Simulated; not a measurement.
# Collinear magnetic orders of CrIr3

A self-consistent run ends on one state, which hangs on the start. Several orders of CrIr3 are therefore started and their energies compared.

Main program and level: unnamed code; PBEsol; plane-wave spin-polarised DFT, collinear, default PAW files, self-consistent single point.

## (1) The starting structure

The structure is hexagonal, space group P6_3/mmc (No. 194). The conventional cell has a = 5.425 Å, b = 5.425 Å, c = 4.319 Å, α = 90.00°, β = 90.00°, γ = 120.00°. Nearest to Cr lie 12 Ir at 2.66 to 2.71 Å. Nearest to Ir lie 4 Cr at 2.66 to 2.71 Å and 8 Ir at 2.67 to 2.73 Å. Farther neighbours are not listed.

## (2) Run 1 (ferro ++)

A self-consistent run from these starting moments shows which magnetic state they lead to.

All moments start parallel, the simplest order.

Contents of input.yaml:

```yaml
crystal:
  lattice:
    - [5.4253560574, 0.0, 0.0]
    - [-2.7126780287, 4.6984961703, 0.0]
    - [0.0, 0.0, 4.31903022]
  atoms:
    - { symbol: Cr, position: [0.66666667, 0.33333333, 0.25], spin: 2.5 }
    - { symbol: Cr, position: [0.33333333, 0.66666667, 0.75], spin: 2.5 }
    - { symbol: Ir, position: [0.33568022, 0.16784011, 0.75] }
    - { symbol: Ir, position: [0.83215989, 0.16784011, 0.75] }
    - { symbol: Ir, position: [0.83215989, 0.66431978, 0.75] }
    - { symbol: Ir, position: [0.66431978, 0.83215989, 0.25] }
    - { symbol: Ir, position: [0.16784011, 0.83215989, 0.25] }
    - { symbol: Ir, position: [0.16784011, 0.33568022, 0.25] }
magnetization:
  spin_polarized: true
kpoints:
  mp_grid: { grid: [8, 8, 10] }
hamiltonian:
  xc: pbesol
scf:
  occupations: { method: fermi_dirac, width: 0.05 }
  lower_state_search: "off"
checkpoint:
  write: ground.run
  compress: false
  write_wavefunctions: false
  write_every: 100000
output:
  write_density: true
  write_potential: true
  elf: true
  volumetric_format: npy
```

Launch:

```bash
dft run input.yaml --threads 4 --pin off --max-ram 8192MiB --backend cpu --events-out ev --progress --plain --runs-dir out
```

The runs that follow: run 2 (antiferro +−); run 3 (antiferro q=(0,0,1/2) +−+−); start 4: antiferro q=(0,1/2,0) +−−+; energies of the orders. Settings of the main run: cutoff 420 eV, 8×8×10 k-mesh, Fermi-Dirac occupations, smearing width 0.05 eV, search for lower states off, start orbitals atoms, PAW set soft 2.

In doubt: warnings of the run leave room for a lower electronic state (in some of the runs), so energies may not be the lowest and differences between runs may mislead.

Before running: what should come out for the largest site moment in that state?

The site moments add up to 1.16 μB, as the cell's moment does. Symmetry leaves 2 kinds of site among the 8 atoms, and equivalent atoms carry values of equal size. Of the runs that finished, the ferromagnetic state from the start «ferro ++» lies lowest, with moments up to 0.875 μB, 9.8 meV a magnetic atom below the next, an antiferromagnetic state.

| Item | Value |
| --- | --- |
| lowest state found | ferromagnetic (started as ferro ++) |
| largest site moment in that state | 0.875 μB |
| net moment a cell in that state | 1.17 μB |
| next state | antiferromagnetic, 9.82 meV a magnetic atom higher |

1 of 3 starts lost or turned typed moments, so their energies belong to the state reached, not the one typed. Not in the ranking, since the run did not finish: «antiferro q=(0,1/2,0) +−−+». These are free energies at a smearing of 0.05 eV; extrapolated to zero width the step to the next state is 11.8 meV a magnetic atom.

Measured cost of this study's runs, whether or not they are used above (PBEsol, spin-polarised, CrIr3, cutoff 420 eV), all on 4 threads of Arm Neoverse V1, shared host:

| run | atoms | k-mesh | runs | wall time |
| --- | --- | --- | --- | --- |
| SCF | 8 | 8×8×10 | 2 | 36 to 89 s each |
| SCF | 16 | 8×8×5 | 1 | 70 s |
| SCF (stopped at its time limit) | 16 | 8×4×10 | 1 | 6.5 min |

[Logs and program files are shortened in this print: banners, set-up blocks, solver, clock and traceback lines can be left out without a mark of their own.]

[Logs are printed without paths, hosts, clocks, repeated set-up lines and the standing remarks that a program may print on its own settings, such as how far it seeks lower states.]

[Hosts, paths, dates, database ids (printed as entryN), source tags and the programs' standing remarks are cut or masked in the printed files.]

[Where a cell is said to come from a database of computed structures, the database is the Materials Project.]
